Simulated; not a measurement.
## Electron–phonon scattering in CePRuO (P4/nmm)

How good a conductor is CePRuO (P4/nmm) when only phonons scatter, and how much computing does the answer need?

Main program and level: unnamed code; DFT PBEsol, scalar-relativistic, plane waves, PAW, the trivalent lanthanide norm-conserving with 4f in the core; PAW set nc+soft_1.

**What experiment says.**

“Avoided ferromagnetic quantum critical point in CeRuPO” (2015, arxiv:1504.00612) reports for CeRuPO, by specific heat (CeRuPO, 4f contribution below 0.8 TC): Sommerfeld coefficient γ (electronic term in the ferromagnetic state, fit with gapped magnon …) 78 mJ/(mol K²).

Most raw output is cut from this account.

In doubt: the program doubts the meshes or the phonons of the coupling sums (step 6), which bears on λ, Tc and transport values.

### 1. Starting point

Symmetry: P4/nmm, No. 129, tetragonal system. The conventional cell has a = 4.021 Å, b = 4.021 Å, c = 8.019 Å, α = 90.00°, β = 90.00°, γ = 90.00°. Ce has 4 O at 2.35 Å nearest. Nearest to P lie 4 Ru at 2.33 Å. Nearest to Ru lie 4 P at 2.33 Å. O has 4 Ce at 2.35 Å nearest. Farther neighbours and most contacts between anions are not listed.

### 2. Rough relaxation

The start is far from rest, so a relaxation with loose thresholds does the first part.

input.yaml reads:

```yaml
crystal:
  lattice:
    - [4.020868, 0.0, 0.0]
    - [0.0, 4.020868, 0.0]
    - [0.0, 0.0, 8.019212]
  atoms:
    - { symbol: Ce, position: [0.0, 0.5, 0.849063] }
    - { symbol: Ce, position: [0.5, 0.0, 0.150937] }
    - { symbol: P, position: [0.5, 0.0, 0.64705] }
    - { symbol: P, position: [0.0, 0.5, 0.35295] }
    - { symbol: Ru, position: [0.0, 0.0, 0.5] }
    - { symbol: Ru, position: [0.5, 0.5, 0.5] }
    - { symbol: O, position: [0.5, 0.5, 0.0] }
    - { symbol: O, position: [0.0, 0.0, 0.0] }
kpoints:
  mp_grid: { grid: [6, 6, 4] }
hamiltonian:
  xc: pbesol
  pseudopotentials:
    kind: paw
    paw:
      Ce: "pseudopotentials/pbe/nc/lanthanide_3plus/Ce.nc.paw"
      folder: soft_1
    xc_functional: pbe
scf:
  occupations: { method: gaussian, width: 0.1 }
output:
  forces: true
  stress: true
  eigenvalues: true
relax:
  adjacent_minimum: "off"
  f_tol: 0.05
  max_steps: 80
  cell: { stress_tol: 0.5 }
```

Command:

```sh
$ dft run input.yaml --threads 8 --pin off --max-ram 20480MiB --backend cpu --events-out ev --progress --plain --runs-dir out
```

Wall time 25 s (8 threads of Arm Neoverse V1, shared host); peak memory 0.99 GiB; 3.1 min of CPU time.

The files freeze the 4f shell of Ce into the core, so its moment is left out.

Relaxation path:

```
step  energy less that of the first step (eV)  largest force component (eV/Å)  pressure (GPa)  volume (Å³)
   1                                   0.0000                          0.7115            3.78       129.65
   2                                  -0.0548                          0.7151           -2.57       140.39
   3                                  -0.1383                          0.1530           -0.71       136.17
   4                                  -0.1420                          0.2642            1.06       135.27
   5                                  -0.1453                          0.0540           -0.26       136.23
   6                                  -0.1474                          0.0027            0.02       135.83
  7*                                  -0.1476                          0.0026            0.02       135.83
```

Relaxation steps marked * repeat the geometry before them on a plane-wave basis chosen anew for their cell, so energy and pressure can jump there.

The run keeps the 16 symmetry operations that it works with, so distortions that break them were not tested.

```
conventional cell, symmetrised  before  after  change
                         a (Å)   4.021  4.034  +0.3 %
                         b (Å)   4.021  4.034  +0.3 %
                         c (Å)   8.019  8.346  +4.1 %
              volume (Å³/atom)   16.21  16.98  +4.8 %
```

The atoms that moved most (Å, as changes of fractional coordinates times the final cell):

```
atom     dx     dy      dz  length
  P4  0.000  0.000   0.086   0.086
  P3  0.000  0.000  -0.086   0.086
 Ce2  0.000  0.000  -0.025   0.025
 Ce1  0.000  0.000   0.025   0.025
```

Final coordinates:

```cif
data_structure
_symmetry_space_group_name_H-M 'P 1'
_symmetry_Int_Tables_number 1
_cell_length_a 4.0343
_cell_length_b 4.0343
_cell_length_c 8.3457
_cell_angle_alpha 90.000
_cell_angle_beta 90.000
_cell_angle_gamma 90.000
_cell_volume 135.83
loop_
_atom_site_label
_atom_site_type_symbol
_atom_site_fract_x
_atom_site_fract_y
_atom_site_fract_z
_atom_site_occupancy
Ce1 Ce 0.00000 0.50000 0.85207 1
Ce2 Ce 0.50000 0.00000 0.14793 1
P3 P 0.50000 0.00000 0.63677 1
P4 P 0.00000 0.50000 0.36323 1
Ru5 Ru 0.00000 0.00000 0.50000 1
Ru6 Ru 0.50000 0.50000 0.50000 1
O7 O 0.50000 0.50000 0.00000 1
O8 O 0.00000 0.00000 0.00000 1
```

This step gave:

```
pressure          : 0.02107 GPa
volume per atom   : 16.98 Å³/atom
metallic on mesh  : yes
gap on the k-mesh : 0 eV
```

The largest force is now 0.0026 eV/Å and the largest stress component 0.035 GPa.

### 3. Relaxing cell and atoms

The structure is brought to rest under this functional.

input.yaml, the sections that differ from step 2:

```yaml
crystal:
  lattice:
    - [4.0342895921, 0.0, 0.0]
    - [0.0, 4.0342895921, 0.0]
    - [0.0, 0.0, 8.3456830189]
  atoms:
    - { symbol: Ce, position: [0.0, 0.5, 0.8520711782] }
    - { symbol: Ce, position: [0.5, 0.0, 0.1479288218] }
    - { symbol: P, position: [0.5, 0.0, 0.6367745892] }
    - { symbol: P, position: [0.0, 0.5, 0.3632254108] }
    - { symbol: Ru, position: [0.0, 0.0, 0.5] }
    - { symbol: Ru, position: [0.5, 0.5, 0.5] }
    - { symbol: O, position: [0.5, 0.5, 0.0] }
    - { symbol: O, position: [0.0, 0.0, 0.0] }
relax:
  adjacent_minimum: "off"
  f_tol: 0.005
  max_steps: 80
  cell: { stress_tol: 0.05 }
# kpoints, hamiltonian, scf, output: as in step 2
```

It took 7.8 s on 8 threads; peak memory 0.99 GiB; 59 s of CPU time.

Little changed from the start: no atom moved by 0.005 Å and no cell edge by 0.1 %.

The largest force is now 0.0026 eV/Å and the largest stress component 0.035 GPa.

### 4. Tight relaxation

Phonons are second derivatives about the minimum, so the remaining forces must be small: the thresholds are tightened.

input.yaml: that of step 3 with these lines changed.

```diff
@@ -15,3 +15,3 @@
 kpoints:
-  mp_grid: { grid: [6, 6, 4] }
+  mp_grid: { grid: [8, 8, 3] }
 hamiltonian:
@@ -25,3 +25,3 @@
 scf:
-  occupations: { method: gaussian, width: 0.1 }
+  occupations: { method: methfessel_paxton, width: 0.2 }
 output:
@@ -32,4 +32,4 @@
   adjacent_minimum: "off"
-  f_tol: 0.005
-  max_steps: 80
-  cell: { stress_tol: 0.05 }
+  f_tol: 0.001
+  max_steps: 60
+  cell: { stress_tol: 0.01 }
```

It took 25 s on 8 threads; peak memory 1 GiB.

Little changed from the start: no atom moved by 0.005 Å and no cell edge by 0.1 %.

Numbers from this step:

```
pressure : 3.53e-4 GPa
```

The largest force is now 7.9e-5 eV/Å and the largest stress component 5.7e-4 GPa, small enough for phonons.

### 5. Resistivity: q 2×2×1, k 4×4×2, scattering 8×8×8

A first run on coarse meshes.

input.yaml reads:

```yaml
crystal:
  lattice:
    - [4.0357064113, 0.0, 0.0]
    - [0.0, 4.0357064113, 0.0]
    - [0.0, 0.0, 8.3383663311]
  atoms:
    - { symbol: Ce, position: [0.0, 0.5, 0.8520805324] }
    - { symbol: Ce, position: [0.5, 0.0, 0.1479194676] }
    - { symbol: P, position: [0.5, 0.0, 0.6365370833] }
    - { symbol: P, position: [0.0, 0.5, 0.3634629167] }
    - { symbol: Ru, position: [0.0, 0.0, 0.5] }
    - { symbol: Ru, position: [0.5, 0.5, 0.5] }
    - { symbol: O, position: [0.5, 0.5, 0.0] }
    - { symbol: O, position: [0.0, 0.0, 0.0] }
kpoints:
  mp_grid: { grid: [4, 4, 2] }
hamiltonian:
  xc: pbesol
  pseudopotentials:
    kind: paw
    paw:
      Ce: "pseudopotentials/pbe/nc/lanthanide_3plus/Ce.nc.paw"
      folder: soft_1
    xc_functional: pbe
scf:
  occupations: { method: methfessel_paxton, width: 0.2 }
output:
  eigenvalues: true
phonons:
  method: dfpt
  qmesh: [2, 2, 1]
  temperatures: { t_max: 1000, t_step: 50 }
  qpath:
    path:
      - [[0.0, 0.0, 0.0], [0.0, 0.5, 0.0], [0.5, 0.5, 0.0], [0.0, 0.0, 0.0], [0.0, 0.0, 0.5], [0.0, 0.5, 0.5], [0.5, 0.5, 0.5], [0.0, 0.0, 0.5]]
      - [[0.0, 0.5, 0.0], [0.0, 0.5, 0.5]]
      - [[0.5, 0.5, 0.0], [0.5, 0.5, 0.5]]
    npoints: 10
  electrical_resistivity:
    mesh: [8, 8, 8]
    temperatures: [20.0, 50.0, 80.0, 100.0, 150.0, 200.0, 273.0, 300.0, 400.0, 500.0, 600.0, 800.0]
  superconductivity: { mesh: [8, 8, 8], eliashberg_equations: false }
  electron_occupations: "off"
```

Wall time 2.8 min (8 threads); peak memory 4.2 GiB.

The run ended with an error.

The program's message: “electrical resistivity: the mode of lowest frequency at the wavevector [0.1250, 0.1250, 0.0000] is imaginary, -16.16 cm⁻¹ (written negative): every mode at the wavevectors of the force constants' own …”

The run stops because a mode is imaginary on the scattering mesh, where no scattering rate is defined; denser k meshes, other smearings and, between solved wavevectors, finer q meshes show whether the instability is real.

### 6. Coupling and resistivity: q 2×2×1, k 6×6×3, scattering 8×8×8

The next rung changes the k mesh of the density and its response.

input.yaml: that of step 5 with these lines changed.

```diff
@@ -15,3 +15,3 @@
 kpoints:
-  mp_grid: { grid: [4, 4, 2] }
+  mp_grid: { grid: [6, 6, 3] }
 hamiltonian:
@@ -41,3 +41,2 @@
     temperatures: [20.0, 50.0, 80.0, 100.0, 150.0, 200.0, 273.0, 300.0, 400.0, 500.0, 600.0, 800.0]
-  superconductivity: { mesh: [8, 8, 8], eliashberg_equations: false }
-  electron_occupations: "off"
+  superconductivity: { mesh: [8, 8, 8] }
```

Elapsed: 8.7 min, on 8 threads; peak memory 4.7 GiB.

This step gave:

* zero point energy: 0.3914 eV/cell
* share of imaginary modes in the plain interpolation between solved wavevectors: 6.00e-4
* highest frequency, solved or plainly interpolated: 539.5 cm⁻¹
* Debye temperature (second moment): 549 K
* resistivity at 300 K: 251.5 μΩ cm, mean of the axes
* coupling constant λ: 0.323
* density of states at the Fermi level: 1.756 states/eV a spin and cell
* log mean phonon energy ħω_log: 22.06 meV
* transport coupling constant λ_tr: 0.3278, 0.3278, 0.4115 (xx, yy, zz)
* Drude plasma energy: 3.531, 3.531, 0.7808 eV (xx, yy, zz)
* resistivity times mean free path: 19.22, 19.22, 103.5 × 10⁻¹⁶ Ω m² (xx, yy, zz)
* second-moment phonon energy ħω₂: 30.36 meV

Phonon-limited, linearised Boltzmann equation on a 8x8x8 mesh. The resistivity by temperature; values in μΩ cm:

```
temperature (K)  along x  along z
             20   0.0337     1.24
             50     1.06     27.9
             80     3.17     76.7
            100     4.94      118
            150     9.99      247
            200     15.2      394
            273     22.4      620
            300     24.8      705
            400     33.2     1025
            500     40.5     1342
            600     47.2     1655
            800     59.3     2239
```

The program warns of modes at or below zero frequency in the interpolation and leaves them out of its thermodynamic sums. By its own test the run is not converged in the mesh. λ = 0.323 and 252 μΩ cm at 300 K. The run's own test puts 5 % between its two finest meshes on the component of the resistivity at 300 K that moves most, so it is not converged. By the run's own test λ moves by 20 % between its two finest scattering meshes.

(Part 1 of 3 ends here.)

[Logs are printed without paths, hosts, clocks, repeated set-up lines and the standing remarks that a program may print on its own settings, such as how far it seeks lower states.]

[Hosts, paths, dates, database ids (printed as entryN), source tags and the programs' standing remarks are cut or masked in the printed files.]
